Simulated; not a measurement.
# Charge state −1 of Hf_Mg in MgO (Fm-3m), part 2 of 2

One charge state (−1) of a substitutional impurity in MgO (Fm-3m), run in a cell of 54 host atoms with 1 Mg taken out and 1 Hf put in.

Plane-wave PAW DFT, r2SCAN; relaxation and single points of a defect supercell at fixed charge in a uniform background.

So far: The starting structure; Relaxation, r2SCAN.

**3. Single point**

Level of this step: plane-wave PAW DFT, r2SCAN; single point of a charged defect supercell on the structure relaxed with r2SCAN; PAW set soft_1.

The relaxed structure is kept and the sampling changed to a 2×2×2 shifted mesh. This run also reports how far each state near the gap is spread, and the spin density at the nuclei.

The sampling is now a 2×2×2 shifted mesh.

Contents of qm1_M1.point/input.yaml:

```yaml
crystal:
  checkpoint: "../qm1_M1.relax.run"
  host: checkpoint
total_charge: -1
basis:
  ecutwfc: 500
  xc_grid: 2
hamiltonian:
  xc: r2scan
  pseudopotentials: { kind: paw, paw: { folder: soft_1 } }
kpoints:
  mp_grid: { grid: [2, 2, 2], shift: [0.5, 0.5, 0.5] }
magnetization:
  spin_polarized: true
  initial_magnetization: 1
  spin_locking: { lock_magnetization: hard }
scf:
  occupations: { method: fermi_dirac, width: 0.01 }
  max_iter: 100
output:
  forces: true
  eigenvalues: true
  charged_corrections:
    epsilon: 3.24
    static_epsilon: 10.37
    defect_position: [0.666667, 0.666667, 0.333333]
  eigenstates: { localisation: true }
  populations: true
  efg: {}
  band_densities: [{ bands: [v1, v1] }, { bands: [c1, c1] }]
  write_density: true
  write_potential: true
  volumetric_format: npy
  elf: true
checkpoint:
  read: "../qm1_M1.relax.run"
  write: "../qm1_M1.point.run"
  compress: false
  write_wavefunctions: false
  write_every: 100000
```

On the command line:

```sh
$ dft run input.yaml --threads 4 --pin off --max-ram 7536MiB --backend cpu --events-out ev --progress --plain --runs-dir out
```

Numbers of over 12 decimals in the logs are rounded to 6 here.

The program printed:

```text
[...]
crystal.checkpoint: the structure is that of <dir>, a `relax` run, at its step 8: its result, under r2scan at a charge of -1 e; 54 atoms read, 0 with a starting moment; crystal.structure_sha256 for this input is
Hf: output.efg is read without spin–orbit coupling, which moves field gradients at and beside such atoms by some per cent and up to a factor of two; PAW files take it under magnetization.noncollinear and magnetization.spin_orbit
[...]
Crystal: 54 atoms, lattice volume = 502.776 Å³
Basis set: ecut = 500 eV, 12675 PW (Γ), exchange–correlation on 144×144×144 points (8 copies of the dense FFT grid, shifted against one another)
Bands: 279, of which v1, the nominal top of the filled ones, is band 225 counted from 1 (224 counted from 0)
Symmetry: 1 space group operations
[...]
k-points: 4 of 8 (time reversal used)
[...]
Stability of the state it starts from, as read at its close in the collinear treatment: not read, because the mixer in use, unlike msr1, does not test its closes by its own steps (another_mixer); its run was given moments
Starting moments: Σ|m| = 1 μB on 54 of 54 sites; this step starts from the density that it was given
[...]
SCF iter  13: F=-81242.356842 eV  HF=-81242.356842 eV  |F-HF|=7.74e-9  |Δ(HF+E_count)|=   2.79e-8  Δρ=1.17e-6 (↑1.17e-6 ↓1.16e-6)  dr2=1.24e-8  dr2_τ=3.60e-10  dr2_m=2.60e-10  M=1.000 μB ∫|m|=1.990 μB  ethr=1.26e-11  ⟨swp⟩=7.0  Hψ=11531  notcnv=0
SCF 1 converged in 13 iterations: F = -81242.356842 eV  dr2 = 1.24e-8
[...]
SCF iter   4: F=—  HF=-81242.356842 eV  |F-HF|=—  |Δ(HF+E_count)|=   1.31e-3  Δρ=6.03e-6 (↑6.03e-6 ↓4.70e-6)  dr2=4.50e-7  dr2_τ=1.05e-8  dr2_m=2.86e-8  M=1.000 μB ∫|m|=1.990 μB  ethr=2.23e-7  ⟨swp⟩=1.0  Hψ=4877  notcnv=0
this state was not tested for a lower state beside it, because the mixer in use, unlike msr1, does not test its closes by its own steps (another_mixer; see scf.mixing.algorithm and scf.lower_state_search)
SCF converged after 13 iterations
Magnetization: 1.0000 μB (225.0000 up, 224.0000 down)
Absolute magnetization: 2.0161 μB (∫|ρ↑−ρ↓|, with the PAW one-centre terms)
[...]
Per-site moments (μB) at R_I (Å): [(-0.000396168, 0.836243), (0.0036674, 0.850821), (-0.000435695, 0.865741), [... 51 left out ...]
Free energy (F): -81242.356842 eV
[...]
Internal energy: -81242.356100 eV  (E = F + TS)
E sigma→0 (E₀):  -81242.356471 eV
Entropy (-TS):   -0.000742 eV (-0.014 meV/atom)
Fermi energy:    14.913007 (↑ 14.615496, ↓ 15.103806) eV
[...]
--- Forces (eV/Å), atoms counted from 1 ---
  atom   1  Mg    -0.00399527     0.00207757    -0.35279234
  atom   2  O     -0.01745937    -0.02079871     0.00061189
  [... 25 atoms left out ...]
  atom  28  O     -0.01607928    -0.01216129    -1.47579457
  [... 3 atoms left out ...]
  atom  32  O     -0.11686814    -0.88134529    -0.01322252
  [... 1 atom left out ...]
  atom  34  O      0.90463908     0.07546508     0.00611532
  [... 2 atoms left out ...]
  atom  37  Mg     0.08322673     0.44757577    -0.34594274
  [... 6 atoms left out ...]
  atom  44  O     -0.87606794    -0.11767554    -0.01451940
  [... 1 atom left out ...]
  atom  46  O      0.07321045     0.91725641     0.01141579
  [... 2 atoms left out ...]
  atom  49  Mg     0.21290306     0.20958688     0.00102180
  atom  50  O     -0.02919481    -0.03246756     1.47487362
  atom  51  Hf     0.04771198     0.03609549     0.00271198
  [... 1 atom left out ...]
  atom  53  Mg    -0.21723099    -0.22027987     0.00075050
  [... 1 atom left out ...]
  max |Σ_I F_I| component: 3.04e-2 eV/Å
--- PAW observables at the nuclei: V_zz in 10²¹ V/m², potentials from the cell's mean, atoms counted from 1 ---
  [... 54 lines on atoms farther from the defect left out ...]
  atom  28  O  V_zz =    +0.589308   η = 0.4103   by run symmetry: allowed
            electrostatic potential = -625.228137 V   contact ρ = 2153.951194 e/Å³   contact ρ_s (e/Å³): all electrons +0.293390, valence +0.313536
  [... 6 lines on atoms farther from the defect left out ...]
  atom  32  O  V_zz =    +0.569144   η = 0.8950   by run symmetry: allowed
[...]
atom  34  O  V_zz =    -0.642003   η = 0.9560   by run symmetry: allowed
[...]
atom  37  Mg V_zz =    -0.186388   η = 0.1734   by run symmetry: allowed
[...]
atom  44  O  V_zz =    +0.574610   η = 0.8762   by run symmetry: allowed
[...]
atom  46  O  V_zz =    -0.650413   η = 0.9305   by run symmetry: allowed
[...]
atom  49  Mg V_zz =    -0.545408   η = 0.4137   by run symmetry: allowed
[...]
atom  50  O  V_zz =    +0.593933   η = 0.3765   by run symmetry: allowed
[...]
atom  51  Hf V_zz =    -8.585895   η = 0.0458   by run symmetry: allowed
[...]
atom  53  Mg V_zz =    -0.543961   η = 0.8249   by run symmetry: allowed
[...]
--- Charged-cell corrections in eV (Makov–Payne, q = -1.000 e, ε = 3.240 of the electrons, 10.370 with the ions) ---
[...]
E_corr1          = +0.807157  (monopole, q²α_M/2εL)
  F Makov-Payne    = n/a  (the rows are of the electrons' constant alone; dft place-levels tells what screens the charge)
[...]
--- Band table (eV; the first three rows and the last of 8) ---
[...]
[... further k-points left out ...]
--- Löwdin populations: 54 sites ---
  site symbol       q [e]    m [muB]
     0     Mg      8.4454    -0.0023
     1      O      7.4356     0.0021
  [... 25 atoms left out ...]
    27      O      7.2663     0.0150
  [... 3 atoms left out ...]
    31      O      7.2731     0.0251
  [... 1 atom left out ...]
    33      O      7.2714     0.0295
  [... 2 atoms left out ...]
    36     Mg      8.4387    -0.0005
  [... 6 atoms left out ...]
    43      O      7.2734     0.0251
  [... 1 atom left out ...]
    45      O      7.2710     0.0295
  [... 2 atoms left out ...]
    48     Mg      8.4394    -0.0008
    49      O      7.2662     0.0150
    50     Hf     26.0009     0.8054
  [... 1 atom left out ...]
    52     Mg      8.4434     0.0044
  [... 1 atom left out ...]
  spilling = 0.008423 (of n_electrons = 449.000000)
--- Band densities, each state counted as filled ---
  window                                       electrons  max residual (eV)  cut levels
  bands: [v1, v1]                    1.000000 + 1.000000             5.3e-5           0
  bands: [c1, c1]                    1.000000 + 1.000000             1.5e-4           0
```

The job ended after 9.2 min (4 threads of Intel Xeon Platinum 8175M at 2.50GHz (Skylake/Cascade Lake), shared host; peak memory 5.1 GiB; 35 min of CPU time).

Reading the cycles: dr2 is the Hartree energy of the density residual (eV), the measure of convergence; HF is the Harris–Foulkes estimate of the energy, which meets the free energy F at convergence.

Under r2SCAN at a 2×2×2 shifted mesh the largest force component on this structure is 1.48 eV/Å, so it isn't at rest in these settings.

States next to the filling edge at the first k-point, on the run's own zero (eigenstates.tsv). The participation number counts the atoms that a state is spread over, of 54; bands count from 0.

| spin | band | energy (eV) | occupation | participation | largest share on | share |
| --- | --- | --- | --- | --- | --- | --- |
| down | 219 | 7.817 | 1.00 | 30.1 | O28 | 0.05 |
| down | 220 | 7.819 | 1.00 | 29.6 | O40 | 0.04 |
| down | 221 | 8.168 | 1.00 | 24.6 | O50 | 0.08 |
| down | 222 | 8.179 | 1.00 | 24.0 | O34 | 0.07 |
| down | 223 | 14.300 | 1.00 | 53.6 | Mg53 | 0.02 |
| down | 224 | 15.030 | 1.00 | 3.4 | Hf51 | 0.53 |
| down | 225 | 15.847 | 0.00 | 4.0 | Hf51 | 0.48 |
| down | 226 | 16.153 | 0.00 | 6.9 | Hf51 | 0.36 |
| down | 227 | 16.274 | 0.00 | 31.1 | Hf51 | 0.13 |
| down | 228 | 16.854 | 0.00 | 47.8 | O6 | 0.06 |
| down | 229 | 16.998 | 0.00 | 49.8 | O30 | 0.04 |
| up | 219 | 7.796 | 1.00 | 30.4 | O26 | 0.05 |
| up | 220 | 7.818 | 1.00 | 27.1 | O28 | 0.07 |
| up | 221 | 8.147 | 1.00 | 25.4 | O50 | 0.07 |
| up | 222 | 8.170 | 1.00 | 24.9 | O4 | 0.06 |
| up | 223 | 14.012 | 1.00 | 21.0 | Hf51 | 0.17 |
| up | 224 | 14.425 | 1.00 | 3.5 | Hf51 | 0.51 |
| up | 225 | 14.722 | 0.00 | 8.7 | Hf51 | 0.32 |
| up | 226 | 15.907 | 0.00 | 3.8 | Hf51 | 0.49 |
| up | 227 | 16.227 | 0.00 | 51.0 | Hf51 | 0.03 |
| up | 228 | 16.756 | 0.00 | 44.1 | Hf51 | 0.04 |
| up | 229 | 16.896 | 0.00 | 47.4 | Hf51 | 0.05 |

Valence electrons by atom (Löwdin), nearest atoms first, with the excess over far atoms of the same element, which can also hold differences between inequivalent host sites (the log counts sites from 0):

| atom | distance from the centre (Å) | electrons | excess |
| --- | --- | --- | --- |
| Hf51 | 0.02 | 26.001 | - |
| O50 | 2.19 | 7.266 | -0.167 |
| O32 | 2.20 | 7.273 | -0.160 |
| O28 | 2.20 | 7.266 | -0.167 |
| O44 | 2.21 | 7.273 | -0.160 |
| O34 | 2.22 | 7.271 | -0.162 |
| O46 | 2.23 | 7.271 | -0.162 |
| Mg49 | 2.96 | 8.439 | -0.008 |

The largest moments in the atoms' spheres: Hf51 0.24, O34 0.03, O46 0.03, O44 0.03, O32 0.03, O50 0.02 μB.

Isotropic hyperfine couplings from the contact spin densities (Fermi contact term with core polarisation, no dipolar part), the largest:

| atom | isotope | distance from the centre (Å) | contact spin density (e/Å³) | A (MHz) |
| --- | --- | --- | --- | --- |
| Hf51 | 177Hf | 0.02 | 7.61 | 204.7 |
| O34 | 17O | 2.22 | 0.440 | -39.6 |
| O46 | 17O | 2.23 | 0.439 | -39.5 |
| O44 | 17O | 2.21 | 0.343 | -30.8 |
| O32 | 17O | 2.20 | 0.342 | -30.7 |
| O28 | 17O | 2.20 | 0.293 | -26.4 |
| O50 | 17O | 2.19 | 0.292 | -26.2 |
| O48 | 17O | 4.70 | -0.183 | 16.5 |
| O36 | 17O | 4.70 | -0.183 | 16.5 |
| O52 | 17O | 3.64 | 0.174 | -15.6 |

Spin density in the ac plane at fractional y = 0.667, through the centre, with atoms of Mg and Hf within 0.45 Å of it.

Values in e/Å³, 13 rows by 16 columns, each cell a mean:
```
 0.00  0.00  0.00  0.00  0.00  0.00  0.00  0.00  0.00  0.00  0.00  0.00  0.00  0.00  0.00  0.00
 0.00  0.00  0.00  0.00  0.00  0.00  0.00  0.00  0.00  0.00  0.00  0.00  0.00  0.00  0.00  0.00
 0.00  0.00  0.00  0.00  0.00  0.00  0.00  0.00  0.00  0.00  0.00  0.00  0.00  0.00  0.00  0.00
 0.00  0.00  0.00  0.00  0.00  0.00  0.00  0.00  0.00  0.00  0.00  0.00  0.00  0.00  0.00  0.00
 0.00  0.00  0.00  0.00  0.00  0.00  0.00  0.01  0.01  0.01  0.00  0.00  0.00  0.00  0.00  0.00
 0.00  0.00  0.00  0.00  0.00  0.00  0.00  0.01  0.04  0.05  0.04  0.02  0.00  0.00  0.00  0.00
 0.00  0.00  0.00  0.00  0.00  0.00 -0.01 -0.02  0.02  0.13  0.13  0.08  0.03  0.01  0.00  0.00
 0.00  0.00  0.00  0.00  0.00  0.00 -0.01 -0.03 -0.09 -0.02  0.15  0.19  0.10  0.03  0.01  0.00
 0.00  0.00  0.00  0.00  0.00  0.00  0.00  0.00  0.00  0.01  0.05  0.04  0.01  0.01  0.00  0.00
 0.00  0.00  0.00  0.00  0.00  0.00  0.00  0.01  0.03  0.12  0.18  0.15 -0.07 -0.07 -0.02  0.00
 0.00  0.00  0.00  0.00  0.00  0.00  0.00  0.00  0.01  0.04  0.08  0.13  0.09  0.00 -0.01  0.00
 0.00  0.00  0.00  0.00  0.00  0.00  0.00  0.00  0.00  0.01  0.02  0.03  0.04  0.02  0.00  0.00
 0.00  0.00  0.00  0.00  0.00  0.00  0.00  0.00  0.00  0.00  0.00  0.00  0.01  0.01  0.00  0.00
```
Columns run along a (8.9 Å), rows up along c (8.9 Å). Atoms in or near the plane, at fractional coordinates: Mg at (0.00, 0.00), Mg at (0.00, 0.33), Mg at (0.00, 0.67), Mg at (0.33, 0.00), Mg at (0.33, 0.33), Mg at (0.33, 0.67), Mg at (0.67, 0.00), Hf at (0.67, 0.34), Mg at (0.67, 0.67).

Electrostatic potential energy in the ac plane at fractional y = 0.667, through the centre, with atoms of Mg and Hf within 0.45 Å of it. With pseudopotentials it is smooth inside the atoms' cores, unlike the true potential.

Ten even steps from '0' (-76 eV) to '9' (12 eV), each cell a mean:
```
0169998510589996203899983
5479999864689999755899998
9889999998899999998999999
9999999999999999999999999
9999999999999999999999999
8999997679999987789999877
3799995226999973258999841
0389996101799982005999850
0169998510599996103899983
5579999865799999745899998
9899999998999999988999999
9999999999999999999999999
9999999999999988899999999
8999998789999876789999977
3799996226999866667999851
0279996101799976876899950
0169998400599986676799983
5579999864699998766799998
9899999998899999987899999
9999999999999999999999999
9999999999999999999999999
8999998779999987789999987
3799996226999973148999852
0389996101799983005999950
```
Columns run along a (8.9 Å; values clipped at the 3rd and 97th percentile), rows up along c (8.9 Å). Atoms in or near the plane, at fractional coordinates: Mg at (0.00, 0.00), Mg at (0.00, 0.33), Mg at (0.00, 0.67), Mg at (0.33, 0.00), Mg at (0.33, 0.33), Mg at (0.33, 0.67), Mg at (0.67, 0.00), Hf at (0.67, 0.34), Mg at (0.67, 0.67).

ELF in the ac plane at fractional y = 0.667, through the centre, with atoms of Mg and Hf within 0.45 Å of it. It is the smooth field of the valence electrons, not physical close to the nuclei.

Ten even steps from '_' (0.04) to '@' (0.84), each cell a mean:
```
::--..________::::::::________..::::--____..____--
::--..__..::..__..::..__..::::__..::::____::::____
________..--::..__________::--..__________::--::__
____..____..::..____..____..::..____....____::::__
__..::::____________::::..__________..::..________
____::::..____..____..--::____..____..::::______..
--____....__::----..__....____----::____..____::--
..--________..::..::..________--..::::________::::
::--..________::::::::________..::::--____..____--
::::____::::..__..::..__......__..::::____::::____
________..--::..________..::::::..________::--::__
____..____..::..____........::::::::....__..::::__
__..::::____________::......--==::::::::..________
____::::..____..____..::..::**####==--::::______..
--..__....__::----..__....::##@@@@%%**::::..__::--
..--________..::..--..__....**@@@@@@@@++....__::::
::--..________::::::::__....--%%@@@@@@**....____--
::::..__..::..__..::..__..::::==**%%%%**::....____
________..--::..__________..::::::==++==....::..__
____..____..::..____....____........::::........__
__..::::____________::::..________..::::....______
____::::..____..____..--::____....__..::..______..
::____....__..----..__....____----::____..____::--
..--________..::..::..________--..::::________::::
```
Columns run along a (8.9 Å), rows up along c (8.9 Å). Atoms in or near the plane, at fractional coordinates: Mg at (0.00, 0.00), Mg at (0.00, 0.33), Mg at (0.00, 0.67), Mg at (0.33, 0.00), Mg at (0.33, 0.33), Mg at (0.33, 0.67), Mg at (0.67, 0.00), Hf at (0.67, 0.34), Mg at (0.67, 0.67).

From the caveats of place-levels on the r2SCAN run of this state at a 2×2×2 shifted mesh, each cut to its opening words:

- charge −1 (1 μB): a band-filling correction moves a carrier to the host's band edge, which changes its energy by -1.273 eV
- charge −1 (1 μB): its alignment with the host at atomic sites is doubtful: the cell is too small to show whether the defect's potential has decayed: take a larger one
- charge −1 (1 μB): the host's ions (past the first shell or, of a walk that freed a part, those that it held) aren't shown at rest: they stand up to 0.064 Å off their sites, 0.68 [...]
- charge −1 (1 μB): its moments are held at its close (magnetization.spin_locking), by a field of 0.191 eV a Bohr magneton, and its energy and levels are of the state that this [...]
- charge −1 (1 μB): flagged: look outside group
- charge −1 (1 μB): flagged: stability check not made

**4. Outcome**

| Quantity | Value |
| --- | --- |
| charge | −1 |
| total moment | 1.00 μB, locked in the input |
| energy gained in the first finished relaxation of this state as set up | 1.54 eV, from the randomly displaced start |
| largest displacement from the ideal sites | 0.16 Å |
| neighbours of Hf51 | O 2.19, O 2.19, O 2.21, O 2.21, O 2.21, O 2.22 Å |
| move of Hf51 off its site | 0.01 Å |
| states at the filling edge | highest filled above lowest empty |

**Reading.** At charge −1 the cell relaxes by 1.54 eV from its start (a figure that depends in part on that start) in its first finished relaxation; after the last one (r2SCAN) atoms stand up to 0.16 Å from the ideal sites. place-levels (r2SCAN) holds charge −1 at 1 μB, and puts (0/−1) at 5.68 eV (with band filling) above the valence top, with a gap of 5.68 eV. The energy fell by 1.537 eV from the randomly displaced start; against the sites as typed, O34 ends farthest off, by 0.16 Å, once the mean shift is taken out. Against a neutral run at the same places, place-levels reads the difference in charge as narrow (1.25 Å where it is widest against the cell, wide from 1.26 Å); the carrier so read can be that of either run. Under r2SCAN at a 2×2×2 shifted mesh, the highest filled level lies above the lowest empty one, over k-points or spin channels, under a smearing of 0.01 eV. Under r2SCAN at a 2×2×2 shifted mesh, the place-levels run that reads this state adds a band-filling term of -1.27 eV, which it does where it finds carriers beyond a band edge of the host. Keep in mind: the images are only 8.9 Å apart; r2SCAN makes the gap too small and tends to spread out bound carriers; spin–orbit coupling, which can matter with heavy atoms, is left out; force components of up to 1.48 eV/Å remain in a run at the final settings.

[Logs are printed without paths, hosts, clocks, repeated set-up lines and the standing remarks that a program may print on its own settings, such as how far it seeks lower states.]

[Hosts, paths, dates, database ids (printed as entryN), source tags and the programs' standing remarks are cut or masked in the printed files.]

[A defect's name tells the site on which it was built; relaxed atoms can leave that site.]

[For some hosts the program warned that the k-mesh of the response run may be too coarse for force constants and the static dielectric constant; such warnings are not shown here.]
